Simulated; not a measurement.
# Tc of Te2Pt (P-3m1) from its phonons

Wanted: λ, ω_log and Tc of Te2Pt (P-3m1). The cell shown first is a relaxed one, from steps not shown here.

Program: an electronic-structure code. Level of theory: DFT PBE, scalar-relativistic, plane waves, PseudoDojo norm-conserving pseudopotentials, in the first sound run; inputs show where later runs differ. Results are calculated unless marked as measured.

Report form: the programs' logs are mostly left out.

**1. The cell after earlier relaxation steps**

Symmetry: P-3m1, No. 164, trigonal system. The conventional cell has a = 4.091 Å, b = 4.091 Å, c = 5.340 Å, α = 90.00°, β = 90.00°, γ = 120.00°. Te has 3 Pt at 2.73 Å nearest. Nearest to Pt lie 6 Te at 2.73 Å. Farther neighbours and most contacts between anions are not listed.

As a file:

```cif
data_structure
_symmetry_space_group_name_H-M 'P-3m1'
_symmetry_Int_Tables_number 164
_cell_length_a 4.0914
_cell_length_b 4.0914
_cell_length_c 5.3399
_cell_angle_alpha 90.000
_cell_angle_beta 90.000
_cell_angle_gamma 120.000
_cell_volume 77.41
loop_
_atom_site_label
_atom_site_type_symbol
_atom_site_symmetry_multiplicity
_atom_site_Wyckoff_symbol
_atom_site_fract_x
_atom_site_fract_y
_atom_site_fract_z
_atom_site_occupancy
Te1 Te 2 d 0.33333 0.66667 0.25471 1
Pt1 Pt 1 a 0.00000 0.00000 0.00000 1
```

**2. Resistivity: PseudoDojo files**

The run that gives the couplings also evaluates McMillan's and Allen and Dynes's formulas and, where asked, the Eliashberg equations, over a range of μ*.

File input.yaml:

```yaml
crystal:
  lattice:
    - [4.0913567207, 0.0, 0.0]
    - [-2.0456783604, 3.5432188561, 0.0]
    - [0.0, 0.0, 5.3398633824]
  atoms:
    - { symbol: Te, position: [0.3333333333, 0.6666666667, 0.2547063343] }
    - { symbol: Te, position: [0.6666666667, 0.3333333333, 0.7452936657] }
    - { symbol: Pt, position: [0.0, 0.0, 0.0] }
kpoints:
  mp_grid: { grid: [9, 9, 6] }
hamiltonian:
  xc: pbe
  pseudopotentials: { kind: nc, accuracy: standard }
scf:
  occupations: { method: methfessel_paxton, width: 0.2 }
output:
  eigenvalues: true
phonons:
  method: dfpt
  qmesh: [3, 3, 2]
  temperatures: { t_max: 1000, t_step: 50 }
  qpath:
    path:
      - [[0.0, 0.0, 0.0], [0.5, 0.0, 0.0], [0.33333333, 0.33333333, 0.0], [0.0, 0.0, 0.0], [0.0, 0.0, 0.5], [0.5, 0.0, 0.5], [0.33333333, 0.33333333, 0.5], [0.0, 0.0, 0.5]]
      - [[0.5, 0.0, 0.5], [0.5, 0.0, 0.0]]
    npoints: 6
  electrical_resistivity:
    mesh: [12, 12, 8]
    temperatures: [20.0, 50.0, 80.0, 100.0, 150.0, 200.0, 273.0, 300.0, 400.0, 500.0, 600.0, 800.0]
  superconductivity: { mesh: [12, 12, 8], eliashberg_equations: false }
```

The run is started by

```
$ dft run input.yaml --threads 16 --pin off --max-ram 92160MiB --backend cuda --events-out ev --progress --plain --runs-dir out --max-vram 78GiB
```

Elapsed: 48 s, on 1 × NVIDIA GB200 with 16 threads of Arm Neoverse V2, shared host; peak memory 5 GiB; 6 min of CPU time.

Numbers from this step:

- volume per atom: 25.80 Å³/atom
- metallic on mesh: yes
- gap on the k-mesh: 0 eV
- zero point energy: 0.06433 eV/cell
- share of imaginary modes in the plain interpolation between solved wavevectors: 0
- highest frequency, solved or plainly interpolated: 167 cm⁻¹
- Debye temperature (second moment): 226 K
- resistivity at 300 K: 22.21 μΩ cm, mean of the axes
- coupling constant λ: 0.3402
- density of states at the Fermi level: 0.6323 states/eV a spin and cell
- log mean phonon energy ħω_log: 11.07 meV
- transport coupling constant λ_tr: 0.3629, 0.3629, 0.3524 (xx, yy, zz)
- Drude plasma energy: 4.337, 4.337, 4.121 eV (xx, yy, zz)
- resistivity times mean free path: 18.71, 18.71, 20.19 × 10⁻¹⁶ Ω m² (xx, yy, zz)
- second-moment phonon energy ħω₂: 13.03 meV

An empty cell: under 1 mK by a formula, or no transition down to the floor of the Eliashberg search. Transition temperatures:

| μ* | McMillan Tc (K) | Allen–Dynes Tc (K) |
| --- | --- | --- |
| 0.08 | 0.349 | 0.353 |
| 0.1 | 0.185 | 0.187 |
| 0.12 | 0.084 | 0.0849 |
| 0.13 | 0.0523 | 0.0529 |
| 0.14 | 0.0305 | 0.0308 |
| 0.16 | 0.0079 | 0.00797 |
| 0.2 | - | - |

**3. Electron–phonon run: finite displacements**

Finite displacements in a supercell are the other road to force constants and couplings; here with the base functional.

This step: DFT PBE, scalar-relativistic, plane waves, PAW; PAW set soft_1.

File input.yaml:

```yaml
crystal:
  lattice:
    - [4.0915268624, 0.0, 0.0]
    - [-2.0457634312, 3.5433662031, 0.0]
    - [0.0, 0.0, 5.3537295375]
  atoms:
    - { symbol: Te, position: [0.3333333333, 0.6666666667, 0.2542326741] }
    - { symbol: Te, position: [0.6666666667, 0.3333333333, 0.7457673259] }
    - { symbol: Pt, position: [0.0, 0.0, 0.0] }
kpoints:
  mp_grid: { grid: [9, 9, 6] }
hamiltonian:
  xc: pbe
  pseudopotentials: { kind: paw, paw: { folder: soft_1 } }
scf:
  occupations: { method: methfessel_paxton, width: 0.2 }
output:
  eigenvalues: true
phonons:
  method: fd
  supercell: [3, 3, 2]
  temperatures: { t_max: 1000, t_step: 50 }
  qpath:
    path:
      - [[0.0, 0.0, 0.0], [0.5, 0.0, 0.0], [0.33333333, 0.33333333, 0.0], [0.0, 0.0, 0.0], [0.0, 0.0, 0.5], [0.5, 0.0, 0.5], [0.33333333, 0.33333333, 0.5], [0.0, 0.0, 0.5]]
      - [[0.5, 0.0, 0.5], [0.5, 0.0, 0.0]]
    npoints: 6
  electrical_resistivity:
    mesh: [12, 12, 8]
    temperatures: [20.0, 50.0, 80.0, 100.0, 150.0, 200.0, 273.0, 300.0, 400.0, 500.0, 600.0, 800.0]
  superconductivity: { mesh: [12, 12, 8], eliashberg_equations: false }
```

Wall time 33 s (1 × NVIDIA GB200 with 16 threads); peak memory 5.2 GiB; 4.2 min of CPU time.

Numbers from this step:

```yaml
volume_per_atom: 25.87 Å³/atom
zero_point_energy: 0.06423 eV/cell
highest_frequency_solved_or_plainly_interpolated: 166.7 cm⁻¹
resistivity_at_300_k: 22.73 μΩ cm, mean of the axes
coupling_constant_lambda: 0.3421
density_of_states_at_the_fermi_level: 0.6303 states/eV a spin and cell
log_mean_phonon_energy_omega_log: 11.02 meV
transport_coupling_constant_lambda_tr: 0.3648, 0.3648, 0.3546 (xx, yy, zz)
drude_plasma_energy: 4.3, 4.3, 4.091 eV (xx, yy, zz)
resistivity_times_mean_free_path: 18.92, 18.92, 20.39 × 10⁻¹⁶ Ω m² (xx, yy, zz)
second_moment_phonon_energy_omega: 13.00 meV
```

An empty cell: under 1 mK by a formula, or no transition down to the floor of the Eliashberg search. Transition temperatures:

| μ* | McMillan Tc (K) | Allen–Dynes Tc (K) |
| --- | --- | --- |
| 0.08 | 0.359 | 0.364 |
| 0.1 | 0.192 | 0.194 |
| 0.12 | 0.0881 | 0.0891 |
| 0.13 | 0.0553 | 0.0559 |
| 0.14 | 0.0325 | 0.0328 |
| 0.16 | 0.00863 | 0.00871 |
| 0.2 | - | - |

**4. Electron–phonon run: spin–orbit coupling**

Spin–orbit coupling splits bands near the Fermi level of heavy elements; the run uses the base functional.

This step: DFT PBE, spin-orbit coupling, plane waves, PAW; PAW set soft_1.

Changes to input.yaml since step 3:

```diff
@@ -13,3 +13,3 @@
   xc: pbe
-  pseudopotentials: { kind: paw, paw: { folder: soft_1 } }
+  pseudopotentials: { kind: paw_fr, paw: { folder: soft_1 } }
 scf:
@@ -18,5 +18,8 @@
   eigenvalues: true
+magnetization:
+  noncollinear: true
+  spin_orbit: true
 phonons:
-  method: fd
-  supercell: [3, 3, 2]
+  method: dfpt
+  qmesh: [3, 3, 2]
   temperatures: { t_max: 1000, t_step: 50 }
```

The job ended after 93 s (1 × NVIDIA GB200 with 16 threads; peak memory 10 GiB; 13 min of CPU time).

Numbers from this step:

- zero point energy: 0.06404 eV/cell
- highest frequency, solved or plainly interpolated: 166 cm⁻¹
- Debye temperature (second moment): 225 K
- resistivity at 300 K: 25.37 μΩ cm, mean of the axes
- coupling constant λ: 0.351
- density of states at the Fermi level: 0.6533 states/eV a spin and cell
- log mean phonon energy ħω_log: 11.2 meV
- transport coupling constant λ_tr: 0.3723, 0.3723, 0.3631 (xx, yy, zz)
- Drude plasma energy: 4.143, 4.143, 3.935 eV (xx, yy, zz)
- resistivity times mean free path: 19.4, 19.4, 20.44 × 10⁻¹⁶ Ω m² (xx, yy, zz)
- second-moment phonon energy ħω₂: 13.09 meV

An empty cell: under 1 mK by a formula, or no transition down to the floor of the Eliashberg search. Transition temperatures:

| μ* | McMillan Tc (K) | Allen–Dynes Tc (K) |
| --- | --- | --- |
| 0.08 | 0.425 | 0.431 |
| 0.1 | 0.236 | 0.239 |
| 0.12 | 0.114 | 0.115 |
| 0.13 | 0.0738 | 0.0746 |
| 0.14 | 0.0451 | 0.0456 |
| 0.16 | 0.0134 | 0.0135 |
| 0.2 | - | - |

The Eliashberg function α²F has structure finer than the step of the table below, so its rows give means over 0.5 meV, whole bins alone (the curve runs from 0.08 to 20.4 meV). Peaks (meV: height): α²F 11.92: 0.257, 13.36: 0.45, 14.96: 0.247, 17.52: 0.419, 18.48: 0.484, 19.76: 0.312; α²F tr 11.92: 0.295, 13.36: 0.433, 14.96: 0.236, 17.52: 0.473, 18.48: 0.535, 19.76: 0.357.

Table of Eliashberg function α²F by phonon energy; means over each step:

| phonon energy (meV) | α²F | α²F tr |
| --- | --- | --- |
| 0.5 | 3.0e-6 | 3.0e-6 |
| 1.0 | 1.2e-4 | 1.2e-4 |
| 1.5 | 8.4e-4 | 8.3e-4 |
| 2.0 | 0.00233 | 0.00228 |
| 2.5 | 0.00396 | 0.00402 |
| 3.0 | 0.00660 | 0.00708 |
| 3.5 | 0.0107 | 0.0120 |
| 4.0 | 0.0192 | 0.0223 |
| 4.5 | 0.0319 | 0.0388 |
| 5.0 | 0.0347 | 0.0421 |
| 5.5 | 0.0371 | 0.0430 |
| 6.0 | 0.0410 | 0.0459 |
| 6.5 | 0.0462 | 0.0504 |
| 7.0 | 0.0549 | 0.0586 |
| 7.5 | 0.0676 | 0.0705 |
| 8.0 | 0.0902 | 0.0920 |
| 8.5 | 0.105 | 0.109 |
| 9.0 | 0.0984 | 0.102 |
| 9.5 | 0.0741 | 0.0713 |
| 10.0 | 0.0773 | 0.0703 |
| 10.5 | 0.0865 | 0.0771 |
| 11.0 | 0.102 | 0.0923 |
| 11.5 | 0.128 | 0.131 |
| 12.0 | 0.223 | 0.252 |
| 12.5 | 0.190 | 0.191 |
| 13.0 | 0.305 | 0.276 |
| 13.5 | 0.390 | 0.383 |
| 14.0 | 0.224 | 0.247 |
| 14.5 | 0.162 | 0.169 |
| 15.0 | 0.189 | 0.189 |
| 15.5 | 0.0332 | 0.0339 |
| 16.0 | 8.1e-5 | 7.8e-5 |
| 16.5 | 0 | 0 |
| 17.0 | 0.0189 | 0.0213 |
| 17.5 | 0.292 | 0.326 |
| 18.0 | 0.131 | 0.144 |
| 18.5 | 0.354 | 0.391 |
| 19.0 | 0.257 | 0.277 |
| 19.5 | 0.206 | 0.232 |
| 20.0 | 0.202 | 0.252 |

The Eliashberg function α²F has structure finer than the step of the table below, so its rows give means over 0.5 meV, whole bins alone (the curve runs from 0.08 to 20.4 meV). Peaks (meV: height): α²F 11.92: 0.257, 13.36: 0.45, 14.96: 0.247, 17.52: 0.419, 18.48: 0.484, 19.76: 0.312; Te 11.92: 0.217, 13.36: 0.397, 14.96: 0.226, 17.52: 0.370, 18.48: 0.252, 19.76: 0.156; Pt 8.88: 0.054, 13.36: 0.0527, 17.52: 0.0483, 18.48: 0.232, 19.76: 0.156.

Eliashberg function α²F against phonon energy; means over each step:

| phonon energy (meV) | α²F | Te | Pt |
| --- | --- | --- | --- |
| 0.5 | 3.0e-6 | 0 | 0 |
| 1.0 | 1.2e-4 | 6.3e-5 | 6.3e-5 |
| 1.5 | 8.4e-4 | 4.9e-4 | 3.6e-4 |
| 2.0 | 0.00233 | 0.00132 | 1.0e-3 |
| 2.5 | 0.00396 | 0.00224 | 0.00167 |
| 3.0 | 0.00660 | 0.00377 | 0.00283 |
| 3.5 | 0.0107 | 0.00610 | 0.00461 |
| 4.0 | 0.0192 | 0.0109 | 0.00832 |
| 4.5 | 0.0319 | 0.0182 | 0.0137 |
| 5.0 | 0.0347 | 0.0197 | 0.0149 |
| 5.5 | 0.0371 | 0.0211 | 0.0160 |
| 6.0 | 0.0410 | 0.0232 | 0.0177 |
| 6.5 | 0.0462 | 0.0261 | 0.0202 |
| 7.0 | 0.0549 | 0.0307 | 0.0242 |
| 7.5 | 0.0676 | 0.0373 | 0.0303 |
| 8.0 | 0.0902 | 0.0489 | 0.0413 |
| 8.5 | 0.105 | 0.0560 | 0.0492 |
| 9.0 | 0.0984 | 0.0517 | 0.0467 |
| 9.5 | 0.0741 | 0.0407 | 0.0334 |
| 10.0 | 0.0773 | 0.0442 | 0.0330 |
| 10.5 | 0.0865 | 0.0521 | 0.0344 |
| 11.0 | 0.102 | 0.0660 | 0.0362 |
| 11.5 | 0.128 | 0.0952 | 0.0330 |
| 12.0 | 0.223 | 0.188 | 0.0346 |
| 12.5 | 0.190 | 0.167 | 0.0231 |
| 13.0 | 0.305 | 0.274 | 0.0312 |
| 13.5 | 0.390 | 0.342 | 0.0483 |
| 14.0 | 0.224 | 0.190 | 0.0348 |
| 14.5 | 0.162 | 0.131 | 0.0304 |
| 15.0 | 0.189 | 0.171 | 0.0181 |
| 15.5 | 0.0332 | 0.0300 | 0.00314 |
| 16.0 | 8.1e-5 | 7.5e-5 | 6.3e-6 |
| 16.5 | 0 | 0 | 0 |
| 17.0 | 0.0189 | 0.0159 | 0.00305 |
| 17.5 | 0.292 | 0.257 | 0.0347 |
| 18.0 | 0.131 | 0.0968 | 0.0343 |
| 18.5 | 0.354 | 0.189 | 0.165 |
| 19.0 | 0.257 | 0.142 | 0.115 |
| 19.5 | 0.206 | 0.105 | 0.101 |
| 20.0 | 0.202 | 0.0999 | 0.102 |

**5. Results**

- meshes: q 3×3×2, k 9×9×6, scattering 12×12×8
- coupling constant λ: 0.351
- log mean phonon energy ħω_log: 11.2 meV
- Allen–Dynes Tc at μ* = 0.1: 0.239 K
- Allen–Dynes Tc at μ* = 0.13: 0.0746 K

What this shows: In the last run (PBE, spin–orbit coupling, q 3×3×2, k 9×9×6, scattering 12×12×8), with λ = 0.35 and ħω_log = 11.2 meV, Tc at μ* = 0.13 is 0.074 K by McMillan's formula and 0.075 K by Allen and Dynes's. Raising μ* from 0.10 to 0.16 lowers the Allen–Dynes value from 0.24 to 0.013 K. By the run's own test λ is not converged in the fine mesh: it moves by 30 % between the two finest. The run's transport test calls it not converged in the mesh; ρ(300 K) moves by 45 % in the component that moves most. Over the runs, λ takes the values 0.340, 0.342 and 0.351, in the order shown. μ* is a typed number, phonons are harmonic, and spin fluctuations are left out; at μ* = 0.13 McMillan's formula turns 1 % in λ into about 10 % in Tc.

[Logs are printed without paths, hosts, clocks, repeated set-up lines and the standing remarks that a program may print on its own settings, such as how far it seeks lower states.]

[Hosts, paths, dates, database ids (printed as entryN), source tags and the programs' standing remarks are cut or masked in the printed files.]
